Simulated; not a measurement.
## CaSi2 (P-3m1): phonon-mediated transition temperature

Wanted: λ, ω_log and Tc of CaSi2 (P-3m1). The cell shown first is a relaxed one, from steps not shown here.

Program: an electronic-structure code. Level of theory: DFT PBEsol, scalar-relativistic, plane waves, PAW. Results are calculated unless marked as measured.

## (1) The cell after earlier relaxation steps

Symmetry: P-3m1, No. 164, trigonal system. The conventional cell has a = 3.876 Å, b = 3.876 Å, c = 4.793 Å, α = 90.00°, β = 90.00°, γ = 120.00°. Ca has 12 Si at 2.99 to 3.59 Å nearest. Si has 3 Si at 2.38 Å and 6 Ca at 2.99 to 3.59 Å nearest. Farther neighbours are not listed.

Structure file:

```cif
data_structure
_symmetry_space_group_name_H-M 'P-3m1'
_symmetry_Int_Tables_number 164
_cell_length_a 3.8760
_cell_length_b 3.8760
_cell_length_c 4.7926
_cell_angle_alpha 90.000
_cell_angle_beta 90.000
_cell_angle_gamma 120.000
_cell_volume 62.35
loop_
_atom_site_label
_atom_site_type_symbol
_atom_site_symmetry_multiplicity
_atom_site_Wyckoff_symbol
_atom_site_fract_x
_atom_site_fract_y
_atom_site_fract_z
_atom_site_occupancy
Ca1 Ca 1 a 0.00000 0.00000 0.00000 1
Si1 Si 2 d 0.33333 0.66667 0.41496 1
```

## (2) Resistivity: q 3×3×2, k 6×6×4, scattering 12×12×8

The run that gives the couplings also evaluates McMillan's and Allen and Dynes's formulas and, where asked, the Eliashberg equations, over a range of μ*.

Input file input.yaml:

```yaml
crystal:
  lattice:
    - [3.8759938627, 0.0, 0.0]
    - [-1.9379969313, 3.35670915, 0.0]
    - [0.0, 0.0, 4.7926089895]
  atoms:
    - { symbol: Ca, position: [0.0, 0.0, 0.0] }
    - { symbol: Si, position: [0.3333333333, 0.6666666667, 0.4149587504] }
    - { symbol: Si, position: [0.6666666667, 0.3333333333, 0.5850412496] }
kpoints:
  mp_grid: { grid: [6, 6, 4] }
hamiltonian:
  xc: pbesol
scf:
  occupations: { method: methfessel_paxton, width: 0.2 }
output:
  eigenvalues: true
phonons:
  method: dfpt
  qmesh: [3, 3, 2]
  temperatures: { t_max: 1000, t_step: 50 }
  qpath:
    path:
      - [[0.0, 0.0, 0.0], [0.5, 0.0, 0.0], [0.33333333, 0.33333333, 0.0], [0.0, 0.0, 0.0], [0.0, 0.0, 0.5], [0.5, 0.0, 0.5], [0.33333333, 0.33333333, 0.5], [0.0, 0.0, 0.5]]
      - [[0.5, 0.0, 0.5], [0.5, 0.0, 0.0]]
      - [[0.33333333, 0.33333333, 0.5], [0.33333333, 0.33333333, 0.0]]
    npoints: 10
  electrical_resistivity:
    mesh: [12, 12, 8]
    temperatures: [20.0, 50.0, 77.0, 100.0, 150.0, 200.0, 300.0, 400.0, 600.0, 800.0]
  superconductivity: { mesh: [12, 12, 8] }
```

Launch:

```
$ dft run input.yaml --threads 4 --pin off --max-ram 10240MiB --backend cpu --events-out ev --progress --plain --runs-dir out
```

Then come: coupling and resistivity: q 3×3×2, k 9×9×6, scattering 12×12×8. Settings of the main run: cutoff 420 eV, 9×9×6 k-mesh, Methfessel-Paxton occupations, smearing width 0.2 eV, 12×12×8 scattering mesh, 3×3×2 q-mesh.

What does the calculation give for the coupling constant λ?

In the last run (PBEsol, q 3×3×2, k 9×9×6, scattering 12×12×8), with λ = 0.25 and ħω_log = 21.2 meV, Tc at μ* = 0.13 is under 1 mK by the formulas. In that run Allen and Dynes's formula gives no transition above 0.05 K at μ* = 0.10 or more. By the run's own test λ is not converged in the fine mesh: it moves by 5 % between the two finest.

- coupling constant λ: 0.245
- log mean phonon energy ħω_log: 21.2 meV
- Allen–Dynes Tc at μ* = 0.1: 0.00995 K

The run's transport test calls it not converged in the mesh; ρ(300 K) moves by 102 % in the component that moves most. Over the runs, λ takes the values 0.231 and 0.245, in the order shown. μ* is a typed number, phonons are harmonic, and spin fluctuations are left out; with λ this near or under μ*(1 + 0.62 λ), the formulas give Tc only to its order of magnitude, or none.

Measured cost of the runs behind these results (DFPT phonons and electron-phonon coupling, PBEsol, CaSi2, 3 atoms, cutoff 420 eV, q-mesh 3×3×2, dense mesh 12×12×8), all on 4 threads of Arm Neoverse V1, shared host:

| k-mesh | wall time |
| --- | --- |
| 6×6×4 | 6.7 min |
| 9×9×6 | 8.1 min |

[Logs are printed without paths, hosts, clocks, repeated set-up lines and the standing remarks that a program may print on its own settings, such as how far it seeks lower states.]

[Hosts, paths, dates, database ids (printed as entryN), source tags and the programs' standing remarks are cut or masked in the printed files.]
